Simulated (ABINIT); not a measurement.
# MgTe (Fm-3m): G0W0 with ABINIT, start to end, part 2 of 3

Wanted: ground state, empty states, screening and self-energy for MgTe (Fm-3m).

ABINIT 10.8.3; LDA and many-body steps on it, plane waves. Known limits of the many-body steps: not at the basis limit; no spin-orbit coupling; coarse k mesh.

So far. Step 2 (Ground state): The gap is indirect, with the least direct gap 1.64 eV higher.

## Step 3: Bands along the symmetry lines

Level of this step: DFT, LDA, plane waves, norm-conserving pseudopotentials (ABINIT).

Levels along a band path, at the cheap level, show where the edges lie and whether the meshes to come will hold them.

File run.abi:

```
acell 3*1.0 Angstrom
rprim 
  -0.000000000000 2.972395220000 2.972395220000
  2.972395220000 0.000000000000 2.972395220000
  2.972395220000 2.972395220000 0.000000000000
ntypat 2
znucl 12 52
natom 2
typat 1 2
xred 
  0.000000000000 0.000000000000 0.000000000000
  0.500000000000 0.500000000000 0.500000000000
pp_dirpath "pseudos"
pseudos "Mg.upf, Te.upf"
ecut 39
iscf -2
irdden 1
kptopt 0
nkpt 50
kpt 
  0.00000000 0.00000000 0.00000000
  0.06250000 0.00000000 0.06250000
  0.12500000 0.00000000 0.12500000
  0.18750000 0.00000000 0.18750000
  0.25000000 0.00000000 0.25000000
  0.31250000 0.00000000 0.31250000
  0.37500000 0.00000000 0.37500000
  0.43750000 0.00000000 0.43750000
  0.50000000 0.00000000 0.50000000
  0.51562500 0.03125000 0.51562500
  0.53125000 0.06250000 0.53125000
  0.54687500 0.09375000 0.54687500
  0.56250000 0.12500000 0.56250000
  0.57812500 0.15625000 0.57812500
  0.59375000 0.18750000 0.59375000
  0.60937500 0.21875000 0.60937500
  0.62500000 0.25000000 0.62500000
  0.37500000 0.37500000 0.75000000
  0.32812500 0.32812500 0.65625000
  0.28125000 0.28125000 0.56250000
  0.23437500 0.23437500 0.46875000
  0.18750000 0.18750000 0.37500000
  0.14062500 0.14062500 0.28125000
  0.09375000 0.09375000 0.18750000
  0.04687500 0.04687500 0.09375000
  0.00000000 0.00000000 0.00000000
  0.06250000 0.06250000 0.06250000
  0.12500000 0.12500000 0.12500000
  0.18750000 0.18750000 0.18750000
  0.25000000 0.25000000 0.25000000
  0.31250000 0.31250000 0.31250000
  0.37500000 0.37500000 0.37500000
  0.43750000 0.43750000 0.43750000
  0.50000000 0.50000000 0.50000000
  0.50000000 0.46875000 0.53125000
  0.50000000 0.43750000 0.56250000
  0.50000000 0.40625000 0.59375000
  0.50000000 0.37500000 0.62500000
  0.50000000 0.34375000 0.65625000
  0.50000000 0.31250000 0.68750000
  0.50000000 0.28125000 0.71875000
  0.50000000 0.25000000 0.75000000
  0.50000000 0.21875000 0.71875000
  0.50000000 0.18750000 0.68750000
  0.50000000 0.15625000 0.65625000
  0.50000000 0.12500000 0.62500000
  0.50000000 0.09375000 0.59375000
  0.50000000 0.06250000 0.56250000
  0.50000000 0.03125000 0.53125000
  0.50000000 0.00000000 0.50000000
istwfk *1
nband 24
nbdbuf 2
tolwfr 1e-08
nstep 40
prtwf 0
prtvol 0
indata_prefix "in"
outdata_prefix "out"
tmpdata_prefix "tmp"
```

Launch:

```console
OMP_NUM_THREADS=1 mpirun -n 8 abinit run.abi > log
```

Numbers of over 12 decimals in the logs are rounded to 6 here.

Log:

```text
.Version 10.8.3 of ABINIT. v10.8.2 released Aug 2026.

 Symmetries : space group Fm -3 m (#225); Bravais cF (face-center cubic)
[... echo of the input left out ...]
== DATASET  1 ==================================================================
-   mpi_nproc: 8, omp_nthreads: 1 (-1 if OMP is not activated)

--- !DatasetInfo
iteration_state: {dtset: 1, }
dimensions: {natom: 2, nkpt: 50, mband: 24, nsppol: 1, nspinor: 1, nspden: 1, mpw: 4156, }
cutoff_energies: {ecut:  39.0, pawecutdg:  -1.0, }
electrons: {nelect:   3.40000000E+01, charge:   0.00000000E+00, occopt:   1.00000000E+00, tsmear:   1.00000000E-02, }

 Real(R)+Recip(G) space primitive vectors, cartesian coordinates (Bohr,Bohr^-1):
 R(1)=  0.0000000  5.6170129  5.6170129  G(1)= -0.0890153  0.0890153  0.0890153
 R(2)=  5.6170129  0.0000000  5.6170129  G(2)=  0.0890153 -0.0890153  0.0890153
 R(3)=  5.6170129  5.6170129  0.0000000  G(3)=  0.0890153  0.0890153 -0.0890153
 Unit cell volume ucvol=  3.5444288E+02 bohr^3
 Angles (23,13,12)=  6.00000000E+01  6.00000000E+01  6.00000000E+01 degrees

 getcut: wavevector=  0.0000  0.0000  0.0000  ngfft=  48  48  48
         ecut(hartree)=     39.000   => boxcut(ratio)=   2.14943

--- Pseudopotential description ------------------------------------------------
- Mg Generated using ONCVPSP code by D. R. Hamann
- 12.00000  10.00000  180309                  znucl, zion, pspdat
12 -1012 1 -1 1510                            pspcod,pspxc,lmax,lloc,mmax
     nproj     2     2     0
  pspatm : epsatm=    9.23542517
         --- l  ekb(1:nproj) -->
             0    2.239033   -0.828749
             1   -6.545315   -2.523783
 pspatm: atomic psp has been read  and splines computed

- Te Generated using ONCVPSP code by D. R. Hamann
- 52.00000  24.00000  180309                  znucl, zion, pspdat
12 -1012 2 -1 1278                            pspcod,pspxc,lmax,lloc,mmax
     nproj     2     2     2
  pspatm : epsatm=   29.40961451
         --- l  ekb(1:nproj) -->
             0    9.069423   -0.372756
[...]
pspatm: atomic psp has been read  and splines computed

--------------------------------------------------------------------------------

================================================================================
 prteigrs : about to open file out_EIG
 Non-SCF case, kpt    1 (  0.00000  0.00000  0.00000), residuals and eigenvalues=
  3.42E-09  8.95E-10  1.41E-09  3.10E-09  1.72E-09  1.27E-09  4.13E-09  5.53E-09
  2.37E-09  6.57E-09  1.65E-09  2.85E-09  5.40E-09  2.94E-09  1.01E-09  1.47E-09
  4.71E-09  9.42E-09  7.71E-09  5.81E-09  7.91E-09  9.07E-09  6.10E-06  1.54E-05
 -5.6045E+00 -3.7740E+00 -3.7740E+00 -3.7740E+00 -2.5726E+00 -1.3747E+00
 -1.3747E+00 -1.3747E+00 -1.1092E+00 -1.1092E+00 -1.1087E+00 -1.1087E+00
 -1.1087E+00 -2.2279E-01  1.9932E-01  1.9932E-01  1.9932E-01  2.7283E-01
[...]
Non-SCF case, kpt    2 (  0.06250  0.00000  0.06250), residuals and eigenvalues=
[...]
Non-SCF case, kpt    3 (  0.12500  0.00000  0.12500), residuals and eigenvalues=
[...]
Non-SCF case, kpt   49 (  0.50000  0.03125  0.53125), residuals and eigenvalues=
[...]
Non-SCF case, kpt   50 (  0.50000  0.00000  0.50000), residuals and eigenvalues=
[...]
-1.1087E+00 -1.6957E-01  4.9578E-02  1.3292E-01  1.3292E-01  2.1239E-01
  3.1389E-01  5.6538E-01  5.6538E-01  5.9623E-01  5.9647E-01  7.0187E-01

--- !ResultsGS
iteration_state: {dtset: 1, }
comment   : Summary of ground state results
lattice_vectors:
- [ -0.0000000,   5.6170129,   5.6170129, ]
- [  5.6170129,   0.0000000,   5.6170129, ]
- [  5.6170129,   5.6170129,   0.0000000, ]
lattice_lengths: [   7.94366,    7.94366,    7.94366, ]
lattice_angles: [ 60.000,  60.000,  60.000, ] # degrees, (23, 13, 12)
lattice_volume:   3.5444288E+02
convergence: {deltae:  0.000E+00, res2:  0.000E+00, residm:  9.990E-09, diffor:  0.000E+00, }
etotal    :  -3.40294716E+02
entropy   :   0.00000000E+00
fermie    :   1.99322372E-01
cartesian_stress_tensor: null
pressure_GPa: null
xred      :
- [  0.0000E+00,   0.0000E+00,   0.0000E+00, Mg]
- [  5.0000E-01,   5.0000E-01,   5.0000E-01, Te]
cartesian_forces: null
force_length_stats: {min: null, max: null, mean: null, }

 Integrated electronic density in atomic spheres:
 ------------------------------------------------
 Atom  Sphere_radius  Integrated_density
[...]
================================================================================

 ----iterations are completed or convergence reached----

 Mean square residual over all n,k,spin=   40.758E-10; max=  99.902E-10
 reduced coordinates (array xred) for    2 atoms
       0.000000000000      0.000000000000      0.000000000000
       0.500000000000      0.500000000000      0.500000000000

 cartesian coordinates (angstrom) at end:
    1      0.000000     0.000000     0.000000
    2      2.972395     2.972395     2.972395
 length scales=  1.889726125908  1.889726125908  1.889726125908 bohr
              =  1.000000000000  1.000000000000  1.000000000000 angstroms
 prteigrs : about to open file out_EIG
 Eigenvalues (hartree) for nkpt=  50  k points:
 kpt#   1, nband= 24, wtk=  1.00000, kpt=  0.0000  0.0000  0.0000 (reduced coord)
[...]
kpt#   2, nband= 24, wtk=  1.00000, kpt=  0.0625  0.0000  0.0625 (reduced coord)
[...]
kpt#   3, nband= 24, wtk=  1.00000, kpt=  0.1250  0.0000  0.1250 (reduced coord)
[...]
kpt#  49, nband= 24, wtk=  1.00000, kpt=  0.5000  0.0313  0.5313 (reduced coord)
[...]
kpt#  50, nband= 24, wtk=  1.00000, kpt=  0.5000  0.0000  0.5000 (reduced coord)
[...]
-1.10932   -1.10919   -1.10885   -1.10885   -1.10872   -0.16957    0.04958    0.13292
   0.13292    0.21239    0.31389    0.56538    0.56538    0.59623    0.59647    0.70187

== END DATASET(S) ==============================================================
================================================================================

 -outvars: echo values of variables after computation  --------
            nband          24
             nkpt          50
          spgroup         225
 [... the other variables as echoed above ...]

 Calculation completed.
```

The job ended after 12 s (8 MPI ranks of Arm Neoverse V1, shared host; peak memory 0.58 GiB).

This step gave:

```yaml
gap: 0.3508 eV
k_of_the_valence_top: 0.0469, 0.0469, 0.0938
k_of_the_conduction_bottom: 0.5, 0, 0.5
least_direct_gap: 2.000 eV
```

The gap is 0.351 eV, −0.005 eV from the run before at this level.

The electronic bands at the labelled points (eV, zero at the top of the highest filled band):

| point | band 14 | band 15 | band 16 | band 17 | band 18 | band 19 | band 20 | band 21 |
| --- | --- | --- | --- | --- | --- | --- | --- | --- |
| Γ | -11.49 | 0.00 | 0.00 | 0.00 | 2.00 | 6.07 | 6.07 | 6.07 |
| halfway | -10.86 | -2.62 | -1.08 | -1.08 | 2.54 | 4.07 | 6.41 | 7.98 |
| X | -10.04 | -4.08 | -1.81 | -1.81 | 0.35 | 3.11 | 9.96 | 9.96 |
| halfway | -10.03 | -3.97 | -2.47 | -1.72 | 0.91 | 3.68 | 8.57 | 9.41 |
| U | -10.05 | -3.64 | -3.39 | -1.44 | 1.67 | 5.23 | 7.11 | 8.38 |
| jump to K | -10.05 | -3.64 | -3.39 | -1.44 | 1.67 | 5.23 | 7.11 | 8.38 |
| halfway | -10.81 | -3.20 | -1.59 | -0.20 | 4.28 | 4.83 | 5.11 | 5.89 |
| Γ | -11.49 | 0.00 | 0.00 | 0.00 | 2.00 | 6.07 | 6.07 | 6.07 |
| halfway | -11.02 | -2.98 | -0.28 | -0.28 | 3.35 | 5.38 | 5.38 | 6.40 |
| L | -10.37 | -4.86 | -0.50 | -0.50 | 3.11 | 4.43 | 4.43 | 5.99 |
| halfway | -10.20 | -4.37 | -2.16 | -1.24 | 3.21 | 4.29 | 6.34 | 7.86 |
| W | -10.00 | -3.22 | -3.22 | -2.76 | 3.19 | 5.23 | 6.44 | 6.44 |
| halfway | -10.02 | -3.86 | -2.39 | -2.34 | 1.56 | 4.13 | 7.36 | 9.23 |
| X | -10.04 | -4.08 | -1.81 | -1.81 | 0.35 | 3.11 | 9.96 | 9.96 |

The electronic bands as a text plot (rows in eV, shown from -8.0 to 6.3 only):

```
    6.1 |++                +++  +  +++++++++   +++    +    ++
    5.5 |  +++            + ++++ ++++       +        +    +++
    4.9 |    +           +      +            +++    +  +++
    4.3 |     ++        +       +++             ++++ ++      +
    3.7 |    +  ++     +      ++                    ++        ++
    3.1 |  ++     +++++     ++     ++    +++++++++++  ++++++    +
    2.5 | +   ++           +         +  +                   +
    1.9 |+      ++        +           ++
    1.3 |               ++                                   ++
    0.7 |         +++ ++                                       ++
    0.1 |**          +          ************
   -0.5 | ****              ****   ***  *   *********
   -1.1 |  ** ****         *     **      **         ***
   -1.7 |    *    *********     *  **                * *       **
   -2.3 |     **       *      ** **        *          ****   **
   -2.9 |       **      **  **  *           *           *****
   -3.5 |         *      ***  **             **         *****
   -4.1 |          ******  ***                 *      **     ****
   -4.7 |                                       ******
   -5.3 |
   -5.9 |
   -6.5 |
   -7.1 |
   -7.7 |
         Γ           X  U|K            Γ         L        W     X
```

## Step 4: Empty states on the mesh, 4×4×4 mesh, 88 bands

The sums over transitions need many empty states on a uniform mesh; this step solves for them.

File run.abi:

```
acell 3*1.0 Angstrom
rprim 
  -0.000000000000 2.972395220000 2.972395220000
  2.972395220000 0.000000000000 2.972395220000
  2.972395220000 2.972395220000 0.000000000000
ntypat 2
znucl 12 52
natom 2
typat 1 2
xred 
  0.000000000000 0.000000000000 0.000000000000
  0.500000000000 0.500000000000 0.500000000000
pp_dirpath "pseudos"
pseudos "Mg.upf, Te.upf"
ecut 39
ngkpt 4 4 4
nshiftk 1
shiftk 0 0 0
kptopt 1
chksymbreak 0
iscf -2
irdden 1
istwfk *1
nband 88
nbdbuf 8
tolwfr 1e-09
nstep 60
prtvol 0
indata_prefix "in"
outdata_prefix "out"
tmpdata_prefix "tmp"
```

Log:

```text
.Version 10.8.3 of ABINIT. v10.8.2 released Aug 2026.

 Symmetries : space group Fm -3 m (#225); Bravais cF (face-center cubic)
[... echo of the input left out ...]
== DATASET  1 ==================================================================
-   mpi_nproc: 8, omp_nthreads: 1 (-1 if OMP is not activated)

--- !DatasetInfo
iteration_state: {dtset: 1, }
dimensions: {natom: 2, nkpt: 8, mband: 88, nsppol: 1, nspinor: 1, nspden: 1, mpw: 4156, }
cutoff_energies: {ecut:  39.0, pawecutdg:  -1.0, }
electrons: {nelect:   3.40000000E+01, charge:   0.00000000E+00, occopt:   1.00000000E+00, tsmear:   1.00000000E-02, }

 Real(R)+Recip(G) space primitive vectors, cartesian coordinates (Bohr,Bohr^-1):
 R(1)=  0.0000000  5.6170129  5.6170129  G(1)= -0.0890153  0.0890153  0.0890153
 R(2)=  5.6170129  0.0000000  5.6170129  G(2)=  0.0890153 -0.0890153  0.0890153
 R(3)=  5.6170129  5.6170129  0.0000000  G(3)=  0.0890153  0.0890153 -0.0890153
 Unit cell volume ucvol=  3.5444288E+02 bohr^3
 Angles (23,13,12)=  6.00000000E+01  6.00000000E+01  6.00000000E+01 degrees

 getcut: wavevector=  0.0000  0.0000  0.0000  ngfft=  48  48  48
         ecut(hartree)=     39.000   => boxcut(ratio)=   2.14943

--- Pseudopotential description ------------------------------------------------
- Mg Generated using ONCVPSP code by D. R. Hamann
- 12.00000  10.00000  180309                  znucl, zion, pspdat
12 -1012 1 -1 1510                            pspcod,pspxc,lmax,lloc,mmax
     nproj     2     2     0
  pspatm : epsatm=    9.23542517
         --- l  ekb(1:nproj) -->
             0    2.239033   -0.828749
             1   -6.545315   -2.523783
 pspatm: atomic psp has been read  and splines computed

- Te Generated using ONCVPSP code by D. R. Hamann
- 52.00000  24.00000  180309                  znucl, zion, pspdat
12 -1012 2 -1 1278                            pspcod,pspxc,lmax,lloc,mmax
     nproj     2     2     2
  pspatm : epsatm=   29.40961451
         --- l  ekb(1:nproj) -->
             0    9.069423   -0.372756
[...]
pspatm: atomic psp has been read  and splines computed

--------------------------------------------------------------------------------

================================================================================
 prteigrs : about to open file out_EIG
 Non-SCF case, kpt    1 (  0.00000  0.00000  0.00000), residuals and eigenvalues=
  2.87E-10  3.71E-10  3.18E-10  3.51E-10  6.16E-10  4.97E-10  4.91E-10  7.62E-10
  1.92E-10  2.67E-10  1.97E-10  3.40E-10  1.98E-10  1.14E-10  1.71E-10  2.93E-10
  6.99E-10  7.56E-11  6.21E-11  1.01E-10  5.24E-10  8.79E-11  1.21E-10  1.47E-10
[...]
-5.6045E+00 -3.7740E+00 -3.7740E+00 -3.7740E+00 -2.5726E+00 -1.3747E+00
 -1.3747E+00 -1.3747E+00 -1.1092E+00 -1.1092E+00 -1.1087E+00 -1.1087E+00
 -1.1087E+00 -2.2279E-01  1.9932E-01  1.9932E-01  1.9932E-01  2.7283E-01
[...]
2.2281E+00  2.2281E+00  2.2316E+00  2.2316E+00  2.2316E+00  2.2801E+00
  2.2801E+00  2.2801E+00  2.5003E+00  2.5686E+00  2.6185E+00  2.6185E+00
  2.6185E+00  2.6808E+00  2.6814E+00  2.6818E+00
 prteigrs : prtvol=0 or 1, do not print more k-points.

--- !ResultsGS
iteration_state: {dtset: 1, }
comment   : Summary of ground state results
lattice_vectors:
- [ -0.0000000,   5.6170129,   5.6170129, ]
- [  5.6170129,   0.0000000,   5.6170129, ]
- [  5.6170129,   5.6170129,   0.0000000, ]
lattice_lengths: [   7.94366,    7.94366,    7.94366, ]
lattice_angles: [ 60.000,  60.000,  60.000, ] # degrees, (23, 13, 12)
lattice_volume:   3.5444288E+02
convergence: {deltae:  0.000E+00, res2:  0.000E+00, residm:  9.969E-10, diffor:  0.000E+00, }
etotal    :  -3.40294716E+02
entropy   :   0.00000000E+00
fermie    :   1.99322372E-01
cartesian_stress_tensor: null
pressure_GPa: null
xred      :
- [  0.0000E+00,   0.0000E+00,   0.0000E+00, Mg]
- [  5.0000E-01,   5.0000E-01,   5.0000E-01, Te]
cartesian_forces: null
force_length_stats: {min: null, max: null, mean: null, }

 Integrated electronic density in atomic spheres:
 ------------------------------------------------
 Atom  Sphere_radius  Integrated_density
[...]
================================================================================

 ----iterations are completed or convergence reached----

 Mean square residual over all n,k,spin=   39.860E-11; max=  99.692E-11
 reduced coordinates (array xred) for    2 atoms
       0.000000000000      0.000000000000      0.000000000000
       0.500000000000      0.500000000000      0.500000000000

 cartesian coordinates (angstrom) at end:
    1      0.000000     0.000000     0.000000
    2      2.972395     2.972395     2.972395
 length scales=  1.889726125908  1.889726125908  1.889726125908 bohr
              =  1.000000000000  1.000000000000  1.000000000000 angstroms
 prteigrs : about to open file out_EIG
 Eigenvalues (hartree) for nkpt=   8  k points:
 kpt#   1, nband= 88, wtk=  0.01563, kpt=  0.0000  0.0000  0.0000 (reduced coord)
[...]
2.22812    2.22812    2.23161    2.23161    2.23161    2.28008    2.28008    2.28008
   2.50029    2.56865    2.61846    2.61850    2.61853    2.68083    2.68137    2.68179
 prteigrs : prtvol=0 or 1, do not print more k-points.

== END DATASET(S) ==============================================================
================================================================================

 -outvars: echo values of variables after computation  --------
            nband          88
             nkpt           8
          spgroup         225
 [... the other variables as echoed above ...]

 Calculation completed.
```

Run time: 9.9 s. Hardware: 8 MPI ranks; peak memory 0.58 GiB; 79 s of CPU time.

This step gave:

```
gap                                                           : 0.3557 eV
k of the valence top                                          : 0, 0, 0
k of the conduction bottom                                    : 0.5, 0.5, 0
least direct gap                                              : 2.000 eV
k points computed                                             : 8
lowest point of the top converged band, above the valence top : 55.1795 eV
```

On this mesh the gap is 0.356 eV.

(Part 2 of 3 ends here.)

[Paths, hosts, dates, memory and timing lines, banners, echoed tables and standing remarks are left out of the program output.]

[Logs are printed without paths, hosts, clocks, repeated set-up lines and the standing remarks that a program may print on its own settings, such as how far it seeks lower states.]

[Runs of the session that timed out or met a known fault of the program may be left out.]

[Hosts, paths, dates, database ids (printed as entryN), source tags and the programs' standing remarks are cut or masked in the printed files.]

[G0W0 gaps are taken among the corrected bands and points alone; a level outside them can change the order at an edge.]

[Where the unnamed code stands beside ABINIT at settings called matched, ABINIT's density can come from a denser mesh and the files from another edition; pairs whose starting gaps differed by over 0.03 eV were left out, so agreement reads better than it is.]
